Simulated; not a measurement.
# F_i (void) (−1) in a 54-atom cell of MgO (Fm-3m), part 2 of 2

Wanted: the geometry of F_i (void) at charge −1 in MgO (Fm-3m), and the states that it brings. We take a cell of 54 host atoms with 1 F put in.

Plane-wave PAW DFT, r2SCAN; relaxation and single points of a defect supercell at fixed charge in a uniform background.

So far: Set-up; Relaxation, r2SCAN.

### 3. Single point on the relaxed structure

Level of this step: plane-wave PAW DFT, r2SCAN; single point of a charged defect supercell on the structure relaxed with r2SCAN; PAW set soft_1.

Defect states can disperse in a cell of this size, so the energy is taken again at a 2×2×2 shifted mesh, on the relaxed structure. This run also reports how far each state near the gap is spread.

The sampling is now a 2×2×2 shifted mesh.

qm1.point/input.yaml reads:

```yaml
crystal:
  checkpoint: "../qm1.relax.run"
  host: checkpoint
total_charge: -1
basis:
  ecutwfc: 500
  xc_grid: 2
hamiltonian:
  xc: r2scan
  pseudopotentials: { kind: paw, paw: { folder: soft_1 } }
kpoints:
  mp_grid: { grid: [2, 2, 2], shift: [0.5, 0.5, 0.5] }
scf:
  occupations: { method: fermi_dirac, width: 0.01 }
  max_iter: 80
output:
  forces: true
  eigenvalues: true
  charged_corrections:
    epsilon: 3.24
    static_epsilon: 10.37
    defect_position: [0.25, 0.25, 0.916667]
  eigenstates: { localisation: true }
  populations: true
  band_densities: [{ bands: [v1, v1] }, { bands: [c1, c1] }]
  write_density: true
  write_potential: true
  volumetric_format: npy
checkpoint:
  read: "../qm1.relax.run"
  write: "../qm1.point.run"
  compress: false
  write_wavefunctions: false
  write_every: 100000
```

The run is started by

```
> dft run input.yaml --threads 4 --pin off --max-ram 7536MiB --backend cpu --events-out ev --progress --plain --runs-dir out
```

Numbers of over 12 decimals in the logs are rounded to 6 here.

Output:

```text
[...]
crystal.checkpoint: the structure is that of <dir>, a `relax` run, at its step 8: its result, under r2scan at a charge of -1 e; 55 atoms read, 0 with a starting moment; crystal.structure_sha256 for this input is
[...]
Crystal: 55 atoms, lattice volume = 502.776 Å³
Basis set: ecut = 500 eV, 12675 PW (Γ), exchange–correlation on 144×144×144 points (8 copies of the dense FFT grid, shifted against one another)
Bands: 275, of which v1, the nominal top of the filled ones, is band 220 counted from 1 (219 counted from 0)
Symmetry: 1 space group operations
[...]
k-points: 4 of 8 (time reversal used)
[...]
SCF iter   6: F=-68249.562591 eV  HF=-68249.562591 eV  |F-HF|=1.81e-8  |Δ(HF+E_count)|=   2.34e-7  Δρ=4.20e-6  dr2=4.87e-8  dr2_τ=9.19e-9  ethr=2.27e-11  ⟨swp⟩=12.5  Hψ=7899  notcnv=0
SCF 1 converged in 6 iterations: F = -68249.562591 eV  dr2 = 4.87e-8
[...]
SCF converged after 6 iterations
Free energy (F): -68249.562591 eV
[...]
Internal energy: -68249.562591 eV  (E = F + TS)
E sigma→0 (E₀):  -68249.562591 eV
Fermi energy:    11.392932 eV
[...]
--- Forces (eV/Å), atoms counted from 1 ---
  atom   1  Mg     0.00473149     0.00431879    -0.01806833
  atom   2  O     -0.01181235    -0.01088229     0.00389858
  [... 3 atoms left out ...]
  atom   6  O      0.06506854     0.06607984     0.06494782
  atom   7  Mg    -0.00646426     0.01384572     0.01279570
  [... 4 atoms left out ...]
  atom  12  O     -0.01045188     0.00376599    -0.01059552
  [... 6 atoms left out ...]
  atom  19  Mg     0.01351646    -0.00708899     0.01375906
  [... 4 atoms left out ...]
  atom  24  O      0.00397053    -0.01025432    -0.01126894
  atom  25  Mg    -0.01333469    -0.01296014    -0.01385243
  [... 2 atoms left out ...]
  atom  28  O     -0.00495959    -0.00542929     0.02069423
  atom  29  Mg     0.01336053     0.01300209    -0.00646569
  [... 25 atoms left out ...]
  atom  55  F     -0.04225922    -0.04273226    -0.03966987
  max |Σ_I F_I| component: 1.42e-2 eV/Å
--- Charged-cell corrections in eV (Makov–Payne, q = -1.000 e, ε = 3.240 of the electrons, 10.370 with the ions) ---
[...]
E_corr1          = +0.807157  (monopole, q²α_M/2εL)
  F Makov-Payne    = n/a  (the rows are of the electrons' constant alone; dft place-levels tells what screens the charge)
[...]
--- Band table (eV) ---
[...]
[... further k-points left out ...]
--- Löwdin populations: 55 sites ---
  site symbol       q [e]
     0     Mg      8.4362
     1      O      7.4438
  [... 3 atoms left out ...]
     5      O      7.4439
     6     Mg      8.4230
  [... 4 atoms left out ...]
    11      O      7.4438
  [... 6 atoms left out ...]
    18     Mg      8.4230
  [... 4 atoms left out ...]
    23      O      7.4438
    24     Mg      8.4227
  [... 2 atoms left out ...]
    27      O      7.4269
    28     Mg      8.4230
  [... 25 atoms left out ...]
    54      F      7.7913
  spilling = 0.008647 (of n_electrons = 440.000000)
--- Band densities, each state counted as filled ---
  window                                       electrons  max residual (eV)  cut levels
  bands: [v1, v1]                               2.000000             2.8e-9           0
  bands: [c1, c1]                               2.000000             6.9e-5           0
```

It took 65 s on 4 threads of Arm Neoverse V1, shared host; peak memory 3.5 GiB.

In the SCF lines HF is the Harris–Foulkes energy and dr2 the Hartree energy of the density residual, in eV; the loop may stop once dr2 is under the threshold and the program's other checks hold. Hψ counts applications of the Hamiltonian.

Under r2SCAN at a 2×2×2 shifted mesh the largest force component on this structure is 0.07 eV/Å.

States next to the filling edge at the first k-point, on the run's own zero (eigenstates.tsv). The participation number counts the atoms that a state is spread over, of 55; bands count from 0.

| spin | band | energy (eV) | occupation | participation | largest share on | share |
| --- | --- | --- | --- | --- | --- | --- |
| both | 214 | 7.737 | 2.00 | 8.4 | O2 | 0.17 |
| both | 215 | 7.864 | 2.00 | 16.5 | O6 | 0.15 |
| both | 216 | 7.864 | 2.00 | 16.5 | O6 | 0.15 |
| both | 217 | 8.582 | 2.00 | 3.5 | O6 | 0.51 |
| both | 218 | 8.735 | 2.00 | 4.6 | O12 | 0.35 |
| both | 219 | 8.740 | 2.00 | 4.6 | O2 | 0.41 |
| both | 220 | 13.984 | 0.00 | 53.0 | O26 | 0.02 |
| both | 221 | 15.885 | 0.00 | 52.3 | O34 | 0.02 |
| both | 222 | 16.557 | 0.00 | 45.8 | O32 | 0.04 |
| both | 223 | 16.558 | 0.00 | 45.8 | O28 | 0.04 |
| both | 224 | 16.569 | 0.00 | 45.1 | O52 | 0.06 |

Under r2SCAN at the first k-point of a 2×2×2 shifted mesh, the highest filled state is spread over 5 of 55 atoms, and the lowest empty one, 5.24 eV above it, is spread over 53 of 55 atoms.

Valence electrons by atom (Löwdin), nearest atoms first, with the excess over far atoms of the same element, which can also hold differences between inequivalent host sites (the log counts sites from 0):

| atom | distance from the centre (Å) | electrons | excess |
| --- | --- | --- | --- |
| F55 | 0.01 | 7.791 | - |
| Mg29 | 1.86 | 8.423 | -0.015 |
| Mg19 | 1.87 | 8.423 | -0.015 |
| Mg7 | 1.87 | 8.423 | -0.015 |
| Mg25 | 1.87 | 8.423 | -0.015 |
| O24 | 2.14 | 7.444 | 0.012 |
| O12 | 2.14 | 7.444 | 0.012 |
| O6 | 2.14 | 7.444 | 0.012 |

Smooth density of the highest filled band in the ac plane at fractional y = 0.250, through the centre, with atoms of F within 0.45 Å of it.

Values in Å⁻³, 13 rows by 16 columns, each cell a mean:
```
0.00 0.00 0.03 0.25 0.14 0.00 0.00 0.00 0.00 0.00 0.00 0.00 0.00 0.00 0.00 0.00
0.00 0.00 0.00 0.04 0.27 0.06 0.01 0.03 0.01 0.00 0.00 0.00 0.00 0.00 0.00 0.00
0.00 0.00 0.00 0.00 0.02 0.02 0.01 0.05 0.02 0.00 0.00 0.00 0.00 0.00 0.00 0.00
0.00 0.00 0.00 0.00 0.00 0.00 0.00 0.01 0.01 0.01 0.01 0.00 0.00 0.00 0.00 0.00
0.00 0.00 0.00 0.00 0.00 0.00 0.00 0.00 0.00 0.00 0.00 0.00 0.00 0.00 0.00 0.00
0.00 0.00 0.00 0.00 0.00 0.00 0.00 0.00 0.00 0.00 0.00 0.01 0.01 0.00 0.00 0.00
0.00 0.00 0.00 0.00 0.00 0.00 0.00 0.00 0.00 0.00 0.00 0.00 0.01 0.00 0.00 0.00
0.00 0.00 0.01 0.00 0.00 0.00 0.00 0.00 0.00 0.00 0.00 0.00 0.00 0.01 0.01 0.00
0.00 0.00 0.00 0.00 0.00 0.00 0.00 0.00 0.00 0.00 0.00 0.00 0.00 0.00 0.00 0.00
0.01 0.01 0.00 0.00 0.00 0.00 0.00 0.00 0.00 0.00 0.00 0.00 0.00 0.00 0.00 0.00
0.00 0.02 0.04 0.01 0.00 0.00 0.00 0.00 0.00 0.00 0.00 0.00 0.00 0.00 0.00 0.00
0.00 0.02 0.06 0.04 0.01 0.00 0.00 0.00 0.00 0.00 0.00 0.00 0.00 0.00 0.00 0.00
0.00 0.00 0.01 0.02 0.00 0.00 0.00 0.00 0.00 0.00 0.00 0.00 0.00 0.00 0.00 0.00
```
Columns run along a (8.9 Å), rows up along c (8.9 Å). Atoms in or near the plane, at fractional coordinates: F at (0.25, 0.92).

Smooth density of the lowest empty band in the ac plane at fractional y = 0.250, through the centre, with atoms of F within 0.45 Å of it.

Ten steps, logarithmic in the rise over the least value, from '0' (0.01 × 1e-2 Å⁻³) to '9' (1.02 × 1e-2 Å⁻³), each cell a mean:
```
7653387346788888766788888
7653289834677888765577887
6532058851345777754446777
5443004530034567654775566
5456323333236546654787456
4456435555535654554466445
4344446666765444445555555
5445567777787665445777776
6556677877788877655788888
7545677877678887654578988
7544467875456788753457888
7567557875577578754775788
7568846776589667764797578
6546745677567647775476456
5554335667765456766643345
4455556776787777777776555
5446777777788888877788776
5445678876678899876678887
6455578875456789864557887
7456467875587688865875788
7635447886589668875797578
7752136777657657776576567
7653014677765456777654567
7653122466777777766777777
```
Columns run along a (8.9 Å), rows up along c (8.9 Å). Atoms in or near the plane, at fractional coordinates: F at (0.25, 0.92).

Electrostatic potential energy in the ac plane at fractional y = 0.250, through the centre, with atoms of F within 0.45 Å of it. With pseudopotentials it is smooth inside the atoms' cores, unlike the true potential.

Ten even steps from '0' (-23 eV) to '9' (12 eV), each cell a mean:
```
6568400575578999754689998
9888500068889999988899999
9999930049999999999899999
9999995369999999999658999
8987999889998898889636988
5788998767899887557877886
0379998622689997203899984
0058999730379998401689985
6458999874478999854689998
8888999998789999988889999
9989999999989999999899999
9975799999857999999668999
8974489888854798889636988
4787688656886787557867885
0279998511689997204899984
1048999720379998401689986
6568999874578999854689998
9889999998889999988889999
9988999999989999999899999
9987999999856999999668999
8999999888854798889636988
5799998656887887558877875
0379998621589997214899974
1158868740379998401689986
```
Columns run along a (8.9 Å; values clipped at the 3rd and 97th percentile), rows up along c (8.9 Å). Atoms in or near the plane, at fractional coordinates: F at (0.25, 0.92).

From the caveats of place-levels on the r2SCAN run of this state at a 2×2×2 shifted mesh, each cut to its opening words:

- charge −1: its alignment with the host at atomic sites is doubtful: the mean over the far sites moves by +0.2141 eV from their farther parts to their nearer, more than [...]

### 4. What came out

* charge: −1
* total moment: none, the run has no spin polarisation
* energy gained in the first finished relaxation of this state as set up: 6.94 eV, from the start as set up
* largest displacement from the places given at the start: 0.32 Å
* neighbours of F55: Mg 1.87, Mg 1.87, Mg 1.87, Mg 1.87, O 2.14, O 2.14, O 2.14, O 2.15 Å
* correction by place-levels, image charge and alignment (r2SCAN): 0.12 eV
* highest filled state at the first k-point: spread over 5 of 55 atoms
* lowest empty state at the first k-point: 5.24 eV above it, spread over 53 of 55 atoms

In words: At charge −1 the cell relaxes by 6.94 eV from its start (a figure that depends in part on that start) in its first finished relaxation; after the last one (r2SCAN) atoms stand up to 0.32 Å from the places given at the start; at the first k-point the highest filled state is spread over 5 of 55 atoms and the lowest empty one lies 5.24 eV above it. place-levels (r2SCAN) holds charge −1 at 0 μB, and puts (0/−1) at 2.07 eV above the valence top, with a gap of 5.68 eV. The energy fell by 6.937 eV from the randomly displaced start; against the sites as typed, O6 ends farthest off, by 0.32 Å, once the mean shift is taken out. Against a neutral run at the same places, place-levels reads the difference in charge as narrow (1.19 Å where it is widest against the cell, wide from 1.26 Å); the carrier so read can be that of either run. Limits: the images are only 8.9 Å apart; r2SCAN makes the gap too small and tends to spread out bound carriers.

[Logs are printed without paths, hosts, clocks, repeated set-up lines and the standing remarks that a program may print on its own settings, such as how far it seeks lower states.]

[Hosts, paths, dates, database ids (printed as entryN), source tags and the programs' standing remarks are cut or masked in the printed files.]

[A defect's name tells the site on which it was built; relaxed atoms can leave that site.]

[For some hosts the program warned that the k-mesh of the response run may be too coarse for force constants and the static dielectric constant; such warnings are not shown here.]
